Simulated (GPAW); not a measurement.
## Cost against accuracy in the optics of CuO (Tenorite)

Settings are changed, step by step, from a base run on CuO (Tenorite).

Program: GPAW 26.7.0. Level of theory: DFT, LDA, plane-wave PAW (GPAW data sets), scalar-relativistic, RPA, optical limit. Results are calculated unless marked as measured.

## (1) Set-up

Symmetry: Cc, No. 9, monoclinic system. Conventional cell: a = 4.689 Å, b = 3.427 Å, c = 5.132 Å, α = 90.00°, β = 99.65°, γ = 90.00°. Nearest to Cu lie 4 O at 1.91 to 2.02 Å. Nearest to O lie 4 Cu at 1.91 to 2.02 Å. Farther neighbours and most contacts between anions are not listed.

## (2) Ground state

First the ground state: is it a metal or has it a gap?

This step: DFT, LDA, plane-wave PAW (GPAW data sets), scalar-relativistic, ground state (GPAW 26.7.0).

Input file gs.py:

```python
from ase import Atoms
from ase.dft.bandgap import bandgap
from gpaw import GPAW, PW, FermiDirac

atoms = Atoms(['Cu', 'Cu', 'O', 'O'],
              cell=[[2.344650000000, -1.713400000000, 0.000000000000],
                    [2.344650000000, 1.713400000000, 0.000000000000],
                    [-0.860554355200, 0.000000000000, 5.059436392700]],
              scaled_positions=[[0.496800000000, 0.003200000000, 0.500000000000],
                                [0.003200000000, 0.496800000000, 0.000000000000],
                                [0.405600000000, 0.571400000000, 0.753700000000],
                                [0.571400000000, 0.405600000000, 0.253700000000]],
              pbc=[True, True, True])
atoms.calc = GPAW(mode=PW(450), xc='LDA', kpts={'size': (8, 8, 5), 'gamma': True},
                  occupations=FermiDirac(0.05), maxiter=150, txt='gs.txt')
print('energy (eV)', atoms.get_potential_energy())
print('Fermi level (eV)', atoms.calc.get_fermi_level())
print('valence electrons', atoms.calc.get_number_of_electrons())
print('gap (eV)', bandgap(atoms.calc, output=None)[0])
print('direct gap (eV)', bandgap(atoms.calc, direct=True, output=None)[0])
atoms.calc.write('gs.gpw')
```

On the command line:

```sh
$ OMP_NUM_THREADS=1 python gs.py
```

Numbers of over 12 decimals in the logs are rounded to 6 here.

The program printed:

```text
__  _  _
 | _ |_)|_||  |
 |__||  | ||/\| - 26.7.0

Versions:
  Python: 3.12.14
  ASE:    3.29.0
  Numpy:  2.5.5
  Scipy:  1.18.1
  Libxc:  7.0.0

Input parameters:
  mode=PW(ecut=450.000000),
  kpts=MonkhorstPack(size=(8, 8, 5), gamma=True),
  maxiter=150,
  occupations=Occupations(name='fermi-dirac', width=0.05, fixmagmom=False),
  xc=XC(name='LDA')

Diagonalizing LCAO Hamiltonian
Converting LCAO to pw mode

[...]
| band index |      eig [eV] | occ [0-2] |
|          0 |       -13.701 |     2.000 |
|        ... |               |           |
|          8 |         3.001 |     2.000 |
|          9 |         3.332 |     2.000 |
[...]
|         23 |        22.352 |     0.000 |
|         24 |        22.688 |     0.000 |

No gap
No difference between direct/indirect transitions

--- standard output ---
energy (eV) -21.436300
Fermi level (eV) 6.047305
valence electrons 34.0
gap (eV) 0.0
direct gap (eV) 0.0
[key lines of the parts left out:]
Converged in 11 steps
Free energy:     -21.444809
dipole moment: (-8.288986, 0.000003, -11.039250)  # |e|*Ang
```

Run time: 2 min. Hardware: 1 thread of Arm Neoverse N1, shared host; peak memory 0.22 GiB.

This run has no spin polarisation, although Cu can carry a moment.

This step gave:

| Item | Value |
| --- | --- |
| energy | -21.44 eV |
| Fermi energy | 6.047 eV |
| electrons | 34 |

There are states at the Fermi level within the smearing, so the occupations stay smeared and the carriers get a Drude term.

## (3) Bands for the response

The response needs many more empty bands than the density does.

This step: DFT, LDA, plane-wave PAW (GPAW data sets), scalar-relativistic, bands at fixed density (GPAW 26.7.0).

Input file nscf.py:

```python
from ase.dft.bandgap import bandgap
from gpaw import GPAW, FermiDirac

calc = GPAW('gs.gpw').fixed_density(kpts={'size': (14, 14, 8), 'gamma': True}, nbands=45, convergence={'bands': 39},
                                    occupations=FermiDirac(0.05), txt='nscf.txt')
print('gap (eV)', bandgap(calc, output=None)[0])
print('direct gap (eV)', bandgap(calc, direct=True, output=None)[0])
print('top band over the Fermi level (eV)', min(calc.get_eigenvalues(kpt=k)[38] for k in range(len(calc.get_ibz_k_points()))) - calc.get_fermi_level())
calc.write('full.gpw', mode='all')
```

On the command line:

```sh
$ OMP_NUM_THREADS=1 python nscf.py
```

The program printed:

```text
Diagonalizing LCAO Hamiltonian
Converting LCAO to pw mode
convergence criteria:
- Maximum integral of absolute [eigenst]ate change: 4e-08 eV^2 / valence electron
maximum number of iterations: 150

SCF iterations
|iter     |      energy | eigst |  dens |
|iter:   1||             | +3.08 |       |
|iter:   2||             | +1.76 |       |
|iter:   3||             | +0.89 |       |
[...]
|iter:  12||             | -6.34 |       |
|iter:  13||             | -6.99 |       |
|iter:  14||             | -7.55c|       |
SCF steps: 14
  __  _  _
 | _ |_)|_||  |
 |__||  | ||/\| - 26.7.0

Versions:
  Python: 3.12.14
  ASE:    3.29.0
  Numpy:  2.5.5
  Scipy:  1.18.1
  Libxc:  7.0.0

Input parameters:
  mode=PW(ecut=450.000000),
  convergence={'bands': 39},
  gpts=array([15, 15, 27]),
  kpts=MonkhorstPack(size=(14, 14, 8), gamma=True),
  maxiter=150,
  nbands=45,
  occupations=Occupations(name='fermi-dirac', width=0.05, fixmagmom=False),
  parallel={},
  xc=XC(name='LDA')

--- standard output ---
gap (eV) 0.0
direct gap (eV) 0.0
top band over the Fermi level (eV) 30.183306
```

The job ended after 19 min (1 thread; peak memory 0.85 GiB).

## (4) Dielectric function, RPA

Transitions between filled and empty bands, summed over the zone, give the optical response, so mesh, band count and broadening shape it.

The induced potential is part of this response.

This step: DFT, LDA, plane-wave PAW (GPAW data sets), scalar-relativistic, RPA, optical limit (GPAW 26.7.0).

Input file df.py:

```python
from gpaw.response.df import DielectricFunction

df = DielectricFunction('full.gpw', frequencies={'type': 'nonlinear', 'domega0': 0.03, 'omega2': 8},
                        ecut=50,
                        eta=0.1,
                        nbands=39,
                        rate=0.03,
                        txt='df.txt')
for direction in ['x', 'y', 'z']:
    df.get_dielectric_function(xc='RPA', direction=direction, filename=f'df_{direction}.csv')
```

On the command line:

```sh
$ OMP_NUM_THREADS=1 python df.py
```

The program printed:

```text
Using integrator: PointIntegrator
NonLinearFrequencyDescriptor(from 0.000 to 56.600 eV, 481 points)
Nonperiodic BCs:  [False False False]
Using integrator: PointIntegrator
NonLinearFrequencyDescriptor(from 0.000 to 56.600 eV, 481 points)
Nonperiodic BCs:  [False False False]
Using integrator: PointIntegrator

Calculating chi0 body with:
    Ground state adapter containing:
    Number of spins: 1
    Number of kpoints: 1568
    Number of irreducible kpoints: 788
    Number of completely occupied states: 16
    Number of partially occupied states: 18

[...]
Integral kind: spectral function wings

Calculating drude chi0 with:
    Number of frequency points:481
    Plasma frequency decay rate: 0.03 eV

    Ground state adapter containing:
    Number of spins: 1
    Number of kpoints: 1568
    Number of irreducible kpoints: 788
    Number of completely occupied states: 16
    Number of partially occupied states: 18

Symmetries of q_c:
    Direct symmetries (Uq -> q): 1
    Indirect symmetries (TUq -> q): 1
In total 2 allowed symmetries.

788 groups of equivalent kpoints. 49.744898% reduction.

Integral kind: intraband
Plasma frequency:
[[4.03-0.j   0.  +0.02j 0.  +3.2j ]
 [0.  +0.02j 2.27-0.j   0.01-0.j  ]
 [0.  +3.2j  0.01-0.j   4.47-0.j  ]]
```

The job ended after 2.3 min (1 thread; peak memory 0.32 GiB).

The Im ε has structure finer than the step of the table below, so its rows give means over 1 eV, whole bins alone (the curve runs from 0.305 to 25.0 eV). Peaks (eV: height): E ∥ x 1.8: 7.07, 6.7: 4.46; E ∥ y 1.8: 6.47, 6.4: 5.51; E ∥ z 1.9: 14.4, 4.4: 4.09, 10.7: 3.42.

Sum at mesh points, not converged in k. Im ε against photon energy; means over each step:

| photon energy (eV) | E ∥ x | E ∥ y | E ∥ z |
| --- | --- | --- | --- |
| 1 | 19.8 | 9.65 | 12.5 |
| 2 | 5.91 | 5.43 | 11.5 |
| 3 | 2.23 | 2.71 | 4.78 |
| 4 | 1.46 | 2.05 | 2.58 |
| 5 | 3.44 | 4.64 | 3.34 |
| 6 | 4.23 | 5.09 | 3.20 |
| 7 | 3.89 | 3.94 | 3.50 |
| 8 | 2.63 | 2.56 | 2.23 |
| 9 | 2.00 | 1.68 | 1.27 |
| 10 | 1.64 | 2.20 | 1.91 |
| 11 | 2.05 | 2.63 | 3.08 |
| 12 | 2.08 | 2.15 | 2.46 |
| 13 | 2.11 | 1.76 | 1.71 |
| 14 | 2.19 | 1.61 | 1.52 |
| 15 | 2.01 | 1.75 | 1.58 |
| 16 | 1.63 | 1.49 | 1.41 |
| 17 | 1.29 | 1.25 | 1.44 |
| 18 | 1.14 | 1.11 | 1.36 |
| 19 | 1.07 | 1.13 | 1.31 |
| 20 | 1.01 | 0.891 | 1.16 |
| 21 | 0.817 | 0.722 | 0.899 |
| 22 | 0.682 | 0.677 | 0.817 |
| 23 | 0.644 | 0.671 | 0.717 |
| 24 | 0.649 | 0.718 | 0.677 |

## (5) Carrier damping, 0.4 eV

The Drude term's damping is changed.

Edit df.py of step 4 so:

```diff
@@ -6,5 +6,5 @@
                         nbands=39,
-                        rate=0.03,
+                        rate=0.4,
                         txt='df.txt')
-for direction in ['x', 'y', 'z']:
+for direction in ['x']:
     df.get_dielectric_function(xc='RPA', direction=direction, filename=f'df_{direction}.csv')
```

On the command line:

```sh
$ OMP_NUM_THREADS=1 python df.py
```

The program printed:

```text
Using integrator: PointIntegrator
NonLinearFrequencyDescriptor(from 0.000 to 56.600 eV, 481 points)
Nonperiodic BCs:  [False False False]
Using integrator: PointIntegrator
NonLinearFrequencyDescriptor(from 0.000 to 56.600 eV, 481 points)
Nonperiodic BCs:  [False False False]
Using integrator: PointIntegrator

Calculating chi0 body with:
    Ground state adapter containing:
    Number of spins: 1
    Number of kpoints: 1568
    Number of irreducible kpoints: 788
    Number of completely occupied states: 16
    Number of partially occupied states: 18

[...]
Integral kind: spectral function wings

Calculating drude chi0 with:
    Number of frequency points:481
    Plasma frequency decay rate: 0.4 eV

    Ground state adapter containing:
    Number of spins: 1
    Number of kpoints: 1568
    Number of irreducible kpoints: 788
    Number of completely occupied states: 16
    Number of partially occupied states: 18

Symmetries of q_c:
    Direct symmetries (Uq -> q): 1
    Indirect symmetries (TUq -> q): 1
In total 2 allowed symmetries.

788 groups of equivalent kpoints. 49.744898% reduction.

Integral kind: intraband
Plasma frequency:
[[4.03-0.j   0.  +0.02j 0.  +3.2j ]
 [0.  +0.02j 2.27-0.j   0.01-0.j  ]
 [0.  +3.2j  0.01-0.j   4.47-0.j  ]]
```

Elapsed: 2.3 min, on 1 thread; peak memory 0.32 GiB.

The runs together. The Im ε by photon energy; read off at these points:

| photon energy (eV) | base run | carrier damping, 0.4 eV |
| --- | --- | --- |
| 1.0 | 13.9 | - |
| 1.8 | 7.04 | 8.89 |
| 2.0 | 6.91 | 8.29 |
| 3.0 | 2.11 | 2.54 |
| 4.0 | 1.33 | 1.51 |
| 5.0 | 3.70 | 3.79 |
| 6.0 | 4.39 | 4.45 |
| 6.7 | 4.45 | 4.49 |
| 7.0 | 3.97 | 4.01 |
| 8.0 | 2.65 | 2.68 |
| 9.0 | 1.92 | 1.94 |
| 10.0 | 1.70 | 1.71 |
| 11.0 | 2.19 | 2.20 |
| 12.0 | 2.03 | 2.04 |
| 13.0 | 2.12 | 2.13 |
| 14.0 | 2.24 | 2.25 |
| 15.0 | 2.05 | 2.06 |
| 16.0 | 1.61 | 1.62 |
| 17.0 | 1.29 | 1.29 |
| 18.0 | 1.18 | 1.18 |
| 19.0 | 1.06 | 1.06 |
| 20.0 | 1.02 | 1.02 |
| 21.0 | 0.809 | 0.810 |
| 22.0 | 0.668 | 0.669 |
| 23.0 | 0.636 | 0.637 |
| 24.0 | 0.648 | 0.649 |

The most distinct maxima of the Im ε (base run) lie at 1.84 and 6.66 eV, the highest at 1.84 eV. 

## (6) ALDA kernel

The adiabatic LDA kernel adds short-range exchange and correlation to the response; in crystals it binds no excitons.

This step: DFT, LDA, plane-wave PAW (GPAW data sets), scalar-relativistic, linear-response TDDFT with the ALDA kernel, optical limit (GPAW 26.7.0).

Input file df.py:

```python
from gpaw.response.df import DielectricFunction

df = DielectricFunction('full.gpw', frequencies={'type': 'nonlinear', 'domega0': 0.03, 'omega2': 8},
                        ecut=50,
                        eta=0.1,
                        nbands=39,
                        rate=0.03,
                        txt='df.txt')
for direction in ['x']:
    df.get_dielectric_function(xc='ALDA', direction=direction, filename=f'df_{direction}.csv')
```

On the command line:

```sh
$ OMP_NUM_THREADS=1 python df.py
```

The program printed:

```text
Using integrator: PointIntegrator
NonLinearFrequencyDescriptor(from 0.000 to 56.600 eV, 481 points)
Nonperiodic BCs:  [False False False]
Using integrator: PointIntegrator
NonLinearFrequencyDescriptor(from 0.000 to 56.600 eV, 481 points)
Nonperiodic BCs:  [False False False]
Using integrator: PointIntegrator

Calculating chi0 body with:
    Ground state adapter containing:
    Number of spins: 1
    Number of kpoints: 1568
    Number of irreducible kpoints: 788
    Number of completely occupied states: 16
    Number of partially occupied states: 18

[...]
Integral kind: spectral function wings

Calculating drude chi0 with:
    Number of frequency points:481
    Plasma frequency decay rate: 0.03 eV

    Ground state adapter containing:
    Number of spins: 1
    Number of kpoints: 1568
    Number of irreducible kpoints: 788
    Number of completely occupied states: 16
    Number of partially occupied states: 18

Symmetries of q_c:
    Direct symmetries (Uq -> q): 1
    Indirect symmetries (TUq -> q): 1
In total 2 allowed symmetries.

788 groups of equivalent kpoints. 49.744898% reduction.

Integral kind: intraband
Plasma frequency:
[[4.03-0.j   0.  +0.02j 0.  +3.2j ]
 [0.  +0.02j 2.27-0.j   0.01-0.j  ]
 [0.  +3.2j  0.01-0.j   4.47-0.j  ]]
```

The job ended after 2.4 min (1 thread; peak memory 0.52 GiB).

The runs together. Im ε against photon energy; read off at these points:

| photon energy (eV) | base run | ALDA kernel |
| --- | --- | --- |
| 0.50 | 64.6 | 64.8 |
| 1.00 | 13.9 | 14.0 |
| 1.50 | 5.61 | 5.64 |
| 1.84 | 7.07 | 7.12 |
| 2.00 | 6.91 | 6.95 |
| 2.50 | 3.83 | 3.83 |
| 3.00 | 2.11 | 2.12 |
| 3.50 | 1.10 | 1.11 |
| 4.00 | 1.33 | 1.35 |
| 4.50 | 2.26 | 2.30 |
| 5.00 | 3.70 | 3.77 |
| 5.50 | 3.87 | 3.93 |
| 6.00 | 4.39 | 4.47 |
| 6.50 | 4.28 | 4.41 |
| 6.66 | 4.46 | 4.55 |
| 7.00 | 3.97 | 3.96 |
| 7.50 | 3.00 | 2.98 |
| 8.00 | 2.65 | 2.63 |
| 8.50 | 2.27 | 2.25 |
| 9.00 | 1.92 | 1.92 |
| 9.50 | 1.59 | 1.60 |
| 10.00 | 1.70 | 1.72 |
| 10.50 | 1.78 | 1.81 |
| 11.00 | 2.19 | 2.27 |
| 11.50 | 2.14 | 2.21 |
| 12.00 | 2.03 | 2.09 |
| 12.50 | 1.96 | 2.04 |
| 13.00 | 2.12 | 2.20 |
| 13.50 | 2.13 | 2.20 |
| 14.00 | 2.24 | 2.31 |
| 14.50 | 2.13 | 2.19 |
| 15.00 | 2.05 | 2.09 |
| 15.50 | 1.77 | 1.82 |
| 16.00 | 1.61 | 1.65 |
| 16.50 | 1.45 | 1.50 |
| 17.00 | 1.29 | 1.33 |
| 17.50 | 1.13 | 1.17 |
| 18.00 | 1.18 | 1.22 |
| 18.50 | 1.08 | 1.13 |
| 19.00 | 1.06 | 1.14 |
| 19.50 | 1.11 | 1.16 |
| 20.00 | 1.02 | 1.01 |
| 20.50 | 0.903 | 0.899 |
| 21.00 | 0.809 | 0.799 |
| 21.50 | 0.745 | 0.742 |
| 22.00 | 0.668 | 0.671 |
| 22.50 | 0.670 | 0.669 |
| 23.00 | 0.636 | 0.639 |
| 23.50 | 0.653 | 0.660 |
| 24.00 | 0.648 | 0.654 |
| 24.50 | 0.618 | 0.622 |

The most distinct maxima of the Im ε (base run) lie at 1.84 and 6.66 eV, the highest at 1.84 eV. 

## (7) Fewer bands

The geometry of step 4 again, with the band count changed.

How many empty bands does the window need?

This step: DFT, LDA, plane-wave PAW (GPAW data sets), scalar-relativistic, RPA, optical limit (GPAW 26.7.0).

Input file df.py:

```python
from gpaw.response.df import DielectricFunction

df = DielectricFunction('full.gpw', frequencies={'type': 'nonlinear', 'domega0': 0.03, 'omega2': 8},
                        ecut=50,
                        eta=0.1,
                        nbands=24,
                        rate=0.03,
                        txt='df.txt')
for direction in ['x']:
    df.get_dielectric_function(xc='RPA', direction=direction, filename=f'df_{direction}.csv')
```

On the command line:

```sh
$ OMP_NUM_THREADS=1 python df.py
```

The program printed:

```text
Using integrator: PointIntegrator
NonLinearFrequencyDescriptor(from 0.000 to 36.247 eV, 421 points)
Nonperiodic BCs:  [False False False]
Using integrator: PointIntegrator
NonLinearFrequencyDescriptor(from 0.000 to 36.247 eV, 421 points)
Nonperiodic BCs:  [False False False]
Using integrator: PointIntegrator

Calculating chi0 body with:
    Ground state adapter containing:
    Number of spins: 1
    Number of kpoints: 1568
    Number of irreducible kpoints: 788
    Number of completely occupied states: 16
    Number of partially occupied states: 18

[...]
Integral kind: spectral function wings

Calculating drude chi0 with:
    Number of frequency points:421
    Plasma frequency decay rate: 0.03 eV

    Ground state adapter containing:
    Number of spins: 1
    Number of kpoints: 1568
    Number of irreducible kpoints: 788
    Number of completely occupied states: 16
    Number of partially occupied states: 18

Symmetries of q_c:
    Direct symmetries (Uq -> q): 1
    Indirect symmetries (TUq -> q): 1
In total 2 allowed symmetries.

788 groups of equivalent kpoints. 49.744898% reduction.

Integral kind: intraband
Plasma frequency:
[[4.03-0.j   0.  +0.02j 0.  +3.2j ]
 [0.  +0.02j 2.27-0.j   0.01-0.j  ]
 [0.  +3.2j  0.01-0.j   4.47-0.j  ]]
```

Wall time 69 s (1 thread); peak memory 0.32 GiB.

Read-outs, printed or worked out from the files:

```
centre of weight of the strongest loss peak in the window : 3.382 eV
```

The runs together. Im ε against photon energy; read off at these points:

| photon energy (eV) | base run | fewer bands |
| --- | --- | --- |
| 1.0 | 13.9 | 14.0 |
| 1.8 | 7.04 | 7.05 |
| 2.0 | 6.91 | 6.92 |
| 3.0 | 2.11 | 2.11 |
| 4.0 | 1.33 | 1.33 |
| 5.0 | 3.70 | 3.70 |
| 6.0 | 4.39 | 4.40 |
| 6.7 | 4.45 | 4.51 |
| 7.0 | 3.97 | 4.03 |
| 8.0 | 2.65 | 2.69 |
| 9.0 | 1.92 | 1.93 |
| 10.0 | 1.70 | 1.71 |
| 11.0 | 2.19 | 2.23 |
| 12.0 | 2.03 | - |
| 13.0 | 2.12 | - |
| 14.0 | 2.24 | - |
| 15.0 | 2.05 | - |
| 16.0 | 1.61 | - |
| 17.0 | 1.29 | - |
| 18.0 | 1.18 | - |
| 19.0 | 1.06 | - |
| 20.0 | 1.02 | - |
| 21.0 | 0.809 | - |
| 22.0 | 0.668 | - |
| 23.0 | 0.636 | - |
| 24.0 | 0.648 | - |

## (8) Summary of results

The carriers' damping of 0.03 eV is typed, not computed; it shapes the response at the lowest energies. The run has no spin polarisation; magnetic order or correlation, untested here, could change the spectrum. In this version of GPAW the matrix elements of the optical limit are incomplete, which can lower ε − 1 by up to a tenth where first-row anions or d states rule, and shift it by more in d metals. GPAW's carrier term has the form −ωp²/(ω + i·rate)², which damps like twice the rate and fails at low energy, so the curves leave the lowest energies out. In the base run the sum runs over mesh points 0.16 Å⁻¹ apart with no interpolation, so peaks are partly noise of the mesh, and the Drude plasma energy, a sum over the Fermi surface, isn't converged.

[Machine, clock and banner lines and Python warnings are left out of the logs.]

[Logs are printed without paths, hosts, clocks, repeated set-up lines and the standing remarks that a program may print on its own settings, such as how far it seeks lower states.]

[Hosts, paths, dates, database ids (printed as entryN), source tags and the programs' standing remarks are cut or masked in the printed files.]
